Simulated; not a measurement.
# Charge state +1 of Se_In in In2Si2O7 (C2/m)

Aim: the structure, spin and electronic states of Se_In in In2Si2O7 (C2/m) with charge +1. The model is a cell of 44 host atoms with 1 In taken out and 1 Se put in.

Program: an electronic-structure code. Level of theory: plane-wave PAW DFT, r2SCAN; relaxation and single points of a defect supercell at fixed charge in a uniform background. Results are calculated unless marked as measured.

Most raw output is cut from this account.

### 1. Starting point

The cell holds 44 atoms: 1 Se, 7 In, 8 Si and 28 O. Cell: a = 9.835 Å, b = 7.247 Å, c = 10.898 Å, α = 61.8°, β = 50.9°, γ = 77.7°. It derives from In2Si2O7 (space group C2/m). Nearest the centre at fractional (0.346, 0.654, 0.346): Se1 at 0.00 Å, O21 at 2.12 Å, O17 at 2.12 Å, O37 at 2.15 Å, O41 at 2.15 Å, O30 at 2.25 Å, O27 at 2.25 Å, In5 at 3.32 Å. The cell carries charge +1.

Known beforehand: the electronic dielectric constant, principal values (3.34, 3.49, 3.69), and the static one, principal values (8.26, 9.06, 11.71), computed on the host (DFPT, PBEsol).

The cell's shortest repeat is 7.2 Å.

### 2. Relaxation, r2SCAN

Each atom starts 0.03 Å or so off its site in a random direction: a symmetric start keeps its symmetry, and would miss off-centre moves and Jahn–Teller distortions. Forces are taken at one point at (¼, ¼, ¼). The cell holds 1 electron fewer than the neutral one, with a uniform background that keeps it neutral on the whole.

Input file qp1.relax/input.yaml:

```yaml
crystal:
  lattice:
    - [-1.04647659, 8.63339266, 4.59319761]
    - [5.60407151, 0.0, 4.59451601]
    - [6.6505481, 8.63339266, 0.0013184]
  atoms:
    - { symbol: In, position: [0.3461329, 0.6538671, 0.3461329] }
    - { symbol: In, position: [0.3461329, 0.6538671, 0.8461329] }
    - { symbol: In, position: [0.8461329, 0.1538671, 0.3461329] }
    - { symbol: In, position: [0.8461329, 0.1538671, 0.8461329] }
    - { symbol: In, position: [0.1538671, 0.8461329, 0.1538671] }
    - { symbol: In, position: [0.1538671, 0.8461329, 0.6538671] }
    - { symbol: In, position: [0.6538671, 0.3461329, 0.1538671] }
    - { symbol: In, position: [0.6538671, 0.3461329, 0.6538671] }
[... 32 atom lines left out ...]
    - { symbol: O, position: [0.16376882, 0.55340405, 0.33623118] }
    - { symbol: O, position: [0.16376882, 0.55340405, 0.83623118] }
    - { symbol: O, position: [0.66376882, 0.05340405, 0.33623118] }
    - { symbol: O, position: [0.66376882, 0.05340405, 0.83623118] }
  supercell: [1, 1, 1]
  defects: [{ substitution: { at: 0, symbol: Se } }]
total_charge: 1
basis:
  ecutwfc: 500
  xc_grid: 2
hamiltonian:
  xc: r2scan
kpoints:
  mp_grid: { grid: [1, 1, 1], shift: [0.25, 0.25, 0.25] }
scf:
  occupations: { method: fixed }
  max_iter: 80
output:
  forces: true
  charged_corrections:
    epsilon: [[3.68, 0.0, 0.05], [0.0, 3.49, 0.0], [0.05, 0.0, 3.35]]
    static_epsilon: [[11.25, 0.0, -1.18], [0.0, 9.06, 0.0], [-1.18, 0.0, 8.72]]
relax:
  f_tol: 0.02
  max_steps: 80
  random_displacement: { amplitude: 0.03, seed: 2424 }
checkpoint:
  write: "../qp1.relax.run"
  compress: false
  write_wavefunctions: true
  write_every: 100000
```

Command:

```bash
dft run input.yaml --threads 2 --pin off --max-ram 3768MiB --backend cpu --events-out ev --progress --plain --runs-dir out
```

Wall time 3.2 min (2 threads of Arm Neoverse V1, shared host); peak memory 1.2 GiB; 6.3 min of CPU time.

The steps of the relaxation:

```
step  energy less that of the first step (eV)  largest force component (eV/Å)
   1                                   0.0000                          3.5120
   2                                  -0.8087                          2.2460
   3                                  -1.0904                          0.6984
   4                                  -1.1322                          0.6354
   5                                  -1.2015                          0.3488
   6                                  -1.2212                          0.1834
   7                                  -1.2283                          0.0689
   8                                  -1.2305                          0.0527
   9                                  -1.2313                          0.0352
  10                                  -1.2317                          0.0304
  11                                  -1.2321                          0.0226
  12                                  -1.2323                          0.0167
```

The atoms that moved most (Å, from the sites as typed, ahead of the random displacement, the mean shift of all atoms taken out):

```
atom      dx      dy      dz  length
 O36   0.007   0.216  -0.039   0.219
 Se1  -0.054  -0.175   0.001   0.183
 O27   0.124  -0.043  -0.095   0.161
 O41  -0.048   0.063   0.103   0.130
 O30  -0.086  -0.035   0.070   0.116
 In5   0.012  -0.114  -0.009   0.115
 O37   0.010   0.050  -0.097   0.110
 O17  -0.029  -0.065  -0.041   0.082
```

The largest force component ends at 0.0167 eV/Å, within the tolerance of 0.02 eV/Å. The energy fell by 1.23 eV, counted from the randomly displaced start.

Neighbours of Se1 at the end:

```
atom  distance (Å)
 O41         1.908
 O37         1.937
 O27         2.038
 O30         2.178
 O17         2.197
 O21         2.282
 In5         3.260
Si12         3.274
 Si9         3.300
Si13         3.327
```

### 3. Levels and charges at this geometry

This run also reports how far each state near the gap is spread.

Input file qp1.point/input.yaml:

```yaml
crystal:
  checkpoint: "../qp1.relax.run"
  host: checkpoint
total_charge: 1
basis:
  ecutwfc: 500
  xc_grid: 2
hamiltonian:
  xc: r2scan
kpoints:
  mp_grid: { grid: [1, 1, 1], shift: [0.25, 0.25, 0.25] }
scf:
  occupations: { method: fixed }
  max_iter: 80
output:
  forces: true
  eigenvalues: true
  charged_corrections:
    epsilon: [[3.68, 0.0, 0.05], [0.0, 3.49, 0.0], [0.05, 0.0, 3.35]]
    static_epsilon: [[11.25, 0.0, -1.18], [0.0, 9.06, 0.0], [-1.18, 0.0, 8.72]]
    defect_position: [0.346113, 0.653887, 0.346113]
  eigenstates: { localisation: true }
  populations: true
  band_densities: [{ bands: [v1, v1] }, { bands: [c1, c1] }]
  write_density: true
  write_potential: true
  volumetric_format: npy
  elf: true
checkpoint:
  read: "../qp1.relax.run"
  write: "../qp1.point.run"
  compress: false
  write_wavefunctions: false
  write_every: 100000
```

The job ended after 15 s (2 threads; peak memory 1.1 GiB; 30 s of CPU time).

From eigenstates.tsv, first k-point; energies on the run's zero. The participation number counts the atoms that a state is spread over, of 44; bands count from 0.

```
spin  band  energy (eV)  occupation  participation  largest share on  share
both   147        5.679        2.00           20.4               O20   0.09
both   148        5.757        2.00           14.2               O32   0.14
both   149        5.846        2.00           12.5               O21   0.20
both   150        5.888        2.00           14.7               O28   0.12
both   151        6.035        2.00            8.7               O43   0.23
both   152        6.112        2.00           11.8               O21   0.17
both   153        9.924        0.00            5.0               Se1   0.41
both   154       10.219        0.00           26.4               Se1   0.12
both   155       10.684        0.00            4.5               Se1   0.43
both   156       10.848        0.00            5.3               Se1   0.40
both   157       11.613        0.00           10.7               In5   0.26
```

Under r2SCAN at one point at (¼, ¼, ¼), the highest filled state is spread over 12 of 44 atoms, and the lowest empty one, 3.81 eV above it, is spread over 5 of 44 atoms.

Valence electrons by atom (Löwdin), nearest atoms first, with the excess over far atoms of the same element, which can also hold differences between inequivalent host sites (the log counts sites from 0):

```
atom  distance from the centre (Å)  electrons  excess
 Se1                          0.19     14.299       -
 O41                          2.05      6.714  -0.091
 O37                          2.06      6.725  -0.081
 O27                          2.11      6.730  -0.076
 O17                          2.12      6.789  -0.017
 O21                          2.14      6.805  -0.001
 O30                          2.16      6.761  -0.044
Si14                          3.39      2.216   0.005
```

Smooth density of the highest filled band in the ac plane at fractional y = 0.654, through the centre, with atoms of Se and In and Si and O within 0.45 Å of it.

Ten even steps from '0' (-0.05 Å⁻³) to '9' (0.11 Å⁻³), each cell a mean:
```
3333333333333333333333333333
3333333333333333333333333333
3334333333333333333333333333
3334433333333333333333333333
3333333333333333333333333333
3333333333333333333333333333
3333333333333333333333333333
3333333333333333333333333333
4433333333333333333333333333
3443333333333333333333333333
3346433333333333333333333333
3335533333333333333333333333
3333333333343333333333333333
3333334554334333333333333333
3333334555533333333333333333
3333333440353333333333333333
3333333343255333333444333333
3333333333454333333344333333
3333333333333333333333333333
3333333333333443333333333333
3433333333333597333333333333
3343333333333345433333333333
3344333333333333653333333333
3334433333333333343333333333
```
Columns run along a (9.8 Å), rows up along c (10.9 Å). Atoms in or near the plane, at fractional coordinates: Se at (0.34, 0.33), In at (0.35, 0.85), Si at (0.90, 0.09), Si at (0.90, 0.60), O at (0.55, 0.10), O at (0.57, 0.59), O at (0.08, 0.07), O at (0.10, 0.55).

Smooth density of the lowest empty band in the ac plane at fractional y = 0.654, through the centre, with atoms of Se and In and Si and O within 0.45 Å of it.

Values in Å⁻³, 13 rows by 16 columns, each cell a mean:
```
 0.00  0.00  0.00  0.00  0.00  0.00  0.00  0.00  0.00  0.01  0.01  0.00  0.00  0.00  0.00  0.00
 0.00  0.00  0.00  0.00  0.00  0.00  0.00  0.00  0.00  0.00  0.00  0.00  0.00  0.00  0.00  0.00
 0.00  0.00  0.00  0.00  0.00  0.00  0.00  0.00  0.00  0.00  0.00  0.00  0.00  0.00  0.00  0.00
 0.00  0.00  0.00  0.00  0.00  0.00  0.00  0.00  0.00  0.00  0.00  0.00  0.00  0.00  0.00  0.00
 0.01  0.00  0.00  0.00  0.00  0.00  0.00  0.00  0.00  0.00  0.00  0.00  0.00  0.00  0.00  0.01
 0.01  0.10  0.08  0.00  0.00  0.00  0.00  0.00  0.00  0.00  0.00  0.00  0.00  0.00  0.00  0.00
 0.00  0.02  0.04  0.02  0.02  0.00  0.00  0.00  0.00  0.00  0.00  0.00  0.00  0.00  0.00  0.00
 0.00  0.00  0.01  0.12  0.19  0.04  0.01  0.00  0.00  0.00  0.00  0.00  0.00  0.00  0.00  0.00
 0.00  0.00  0.01  0.03  0.10 -0.11  0.10  0.09  0.01  0.00  0.00  0.00  0.00  0.00  0.00  0.00
 0.00  0.01  0.01  0.01  0.01  0.01  0.10  0.16  0.05  0.01  0.00  0.00  0.00  0.00  0.00  0.00
 0.00  0.00  0.01  0.01  0.00  0.00  0.00  0.02  0.07  0.01  0.00  0.00  0.00  0.00  0.00  0.00
 0.00  0.01  0.00  0.00  0.00  0.00  0.00  0.01  0.16  0.09  0.00  0.00  0.00  0.00  0.00  0.00
 0.00  0.00  0.00  0.00  0.00  0.00  0.00  0.00  0.02  0.06  0.01  0.00  0.00  0.00  0.00  0.00
```
Columns run along a (9.8 Å), rows up along c (10.9 Å). Atoms in or near the plane, at fractional coordinates: Se at (0.34, 0.33), In at (0.35, 0.85), Si at (0.90, 0.09), Si at (0.90, 0.60), O at (0.55, 0.10), O at (0.57, 0.59), O at (0.08, 0.07), O at (0.10, 0.55).

ELF in the ac plane at fractional y = 0.654, through the centre, with atoms of Se and In and Si and O within 0.45 Å of it. It is the smooth field of the valence electrons, not physical close to the nuclei.

Values, 13 rows by 16 columns, each cell a mean:
```
0.07 0.14 0.25 0.16 0.16 0.20 0.46 0.51 0.20 0.22 0.22 0.10 0.02 0.04 0.12 0.12
0.10 0.50 0.52 0.22 0.12 0.04 0.14 0.20 0.13 0.16 0.58 0.63 0.43 0.10 0.02 0.04
0.07 0.37 0.74 0.69 0.26 0.10 0.08 0.20 0.06 0.04 0.44 0.79 0.82 0.59 0.08 0.02
0.21 0.11 0.23 0.51 0.45 0.11 0.14 0.22 0.24 0.10 0.06 0.33 0.63 0.67 0.22 0.13
0.75 0.68 0.28 0.08 0.08 0.04 0.12 0.67 0.77 0.71 0.31 0.04 0.14 0.17 0.12 0.48
0.75 0.73 0.77 0.27 0.07 0.26 0.18 0.32 0.71 0.59 0.77 0.26 0.05 0.15 0.14 0.22
0.20 0.44 0.62 0.43 0.17 0.29 0.54 0.34 0.31 0.59 0.63 0.41 0.05 0.06 0.15 0.14
0.05 0.19 0.21 0.41 0.69 0.64 0.39 0.30 0.15 0.15 0.26 0.17 0.05 0.02 0.06 0.07
0.06 0.45 0.75 0.57 0.56 0.47 0.73 0.44 0.05 0.13 0.62 0.75 0.57 0.17 0.01 0.02
0.10 0.12 0.50 0.76 0.56 0.44 0.61 0.58 0.14 0.02 0.28 0.67 0.79 0.57 0.09 0.10
0.65 0.40 0.12 0.24 0.34 0.11 0.27 0.65 0.60 0.39 0.07 0.13 0.35 0.38 0.16 0.49
0.80 0.73 0.61 0.12 0.06 0.10 0.10 0.60 0.62 0.70 0.57 0.07 0.10 0.14 0.11 0.47
0.47 0.69 0.80 0.38 0.10 0.46 0.49 0.24 0.56 0.72 0.69 0.25 0.03 0.11 0.16 0.13
```
Columns run along a (9.8 Å), rows up along c (10.9 Å). Atoms in or near the plane, at fractional coordinates: Se at (0.34, 0.33), In at (0.35, 0.85), Si at (0.90, 0.09), Si at (0.90, 0.60), O at (0.55, 0.10), O at (0.57, 0.59), O at (0.08, 0.07), O at (0.10, 0.55).

### 4. A variation

A result that moves with a numerical setting isn't converged in it, so settings are changed against the first run's last step.

Input file qp1.try0/input.yaml:

```yaml
crystal:
  lattice:
    - [-1.04647659, 8.63339266, 4.59319761]
    - [5.60407151, 0.0, 4.59451601]
    - [6.6505481, 8.63339266, 0.0013184]
  atoms:
    - { symbol: Se, position: [0.3397032, 0.66093087, 0.33185524] }
    - { symbol: In, position: [0.34519464, 0.65164303, 0.84557834] }
[... 6 atom lines left out ...]
    - { symbol: Si, position: [0.09786913, 0.31155718, 0.40716358] }
[... 2 atom lines left out ...]
    - { symbol: Si, position: [0.59296936, 0.81689536, 0.90555966] }
    - { symbol: Si, position: [0.4067189, 0.18237886, 0.0976745] }
    - { symbol: Si, position: [0.40373906, 0.18832797, 0.59337243] }
[... 1 atom line left out ...]
    - { symbol: Si, position: [0.90438131, 0.68538058, 0.59666493] }
    - { symbol: O, position: [0.42449526, 0.34847816, 0.41172541] }
[... 3 atom lines left out ...]
    - { symbol: O, position: [0.41452162, 0.81664702, 0.42459976] }
[... 5 atom lines left out ...]
    - { symbol: O, position: [0.54890684, 0.64961921, 0.10144707] }
[... 2 atom lines left out ...]
    - { symbol: O, position: [0.09645264, 0.70066959, 0.55477787] }
[... 6 atom lines left out ...]
    - { symbol: O, position: [0.32905162, 0.93305031, 0.17632273] }
[... 3 atom lines left out ...]
    - { symbol: O, position: [0.18012323, 0.56003884, 0.32671236] }
[... 2 atom lines left out ...]
    - { symbol: O, position: [0.66039526, 0.05333905, 0.8390077] }
  host:
    repeats: [1, 1, 1]
    atoms:
      - { symbol: In, position: [0.3461329, 0.6538671, 0.3461329] }
      - { symbol: In, position: [0.3461329, 0.6538671, 0.8461329] }
      # ... 42 more atoms of the perfect host
total_charge: 1
basis:
  ecutwfc: 500
  xc_grid: 4
hamiltonian:
  xc: r2scan
kpoints:
  mp_grid: { grid: [1, 1, 1], shift: [0.25, 0.25, 0.25] }
scf:
  occupations: { method: fixed }
  max_iter: 80
output:
  forces: true
  eigenvalues: true
  charged_corrections:
    epsilon: [[3.68, 0.0, 0.05], [0.0, 3.49, 0.0], [0.05, 0.0, 3.35]]
    static_epsilon: [[11.25, 0.0, -1.18], [0.0, 9.06, 0.0], [-1.18, 0.0, 8.72]]
    defect_position: [0.346113, 0.653887, 0.346113]
accuracy: medium
```

Wall time 41 s (2 threads); peak memory 1.9 GiB.

The change under test: basis.xc_grid = 4 (was 2) and accuracy = "medium". Keys that steer the run, such as step limits, occupations and the start, can differ too, as the input shows.

The energy moves by -0.002 eV against the sound run on this structure.

### 5. Results

| Quantity | Value |
| --- | --- |
| charge | +1 |
| total moment | none, the run has no spin polarisation |
| energy gained in the first finished relaxation of this state as set up | 1.23 eV, from the randomly displaced start |
| largest displacement from the ideal sites | 0.22 Å |
| neighbours of Se1 | O 1.91, O 1.94, O 2.04, O 2.18, O 2.20, O 2.28 Å |
| move of Se1 off its site | 0.18 Å |
| highest filled state at the first k-point | spread over 12 of 44 atoms |
| lowest empty state at the first k-point | 3.81 eV above it, spread over 5 of 44 atoms |

**Reading.** At charge +1 the cell relaxes by 1.23 eV from its start (a figure that depends in part on that start) in its first finished relaxation; after the last one (r2SCAN) atoms stand up to 0.22 Å from the ideal sites; at the first k-point the highest filled state is spread over 12 of 44 atoms and the lowest empty one lies 3.81 eV above it. The energy fell by 1.232 eV from the randomly displaced start; against the sites as typed, O36 ends farthest off, by 0.22 Å, once the mean shift is taken out. Keep in mind: one k-point off the zone centre stands for the whole zone; the images are only 7.2 Å apart; r2SCAN makes the gap too small and tends to spread out bound carriers; spin–orbit coupling, which can matter with heavy atoms, is left out.

[Logs are printed without paths, hosts, clocks, repeated set-up lines and the standing remarks that a program may print on its own settings, such as how far it seeks lower states.]

[Hosts, paths, dates, database ids (printed as entryN), source tags and the programs' standing remarks are cut or masked in the printed files.]

[A defect's name tells the site on which it was built; relaxed atoms can leave that site.]

[For some hosts the program warned that the k-mesh of the response run may be too coarse for force constants and the static dielectric constant; such warnings are not shown here.]
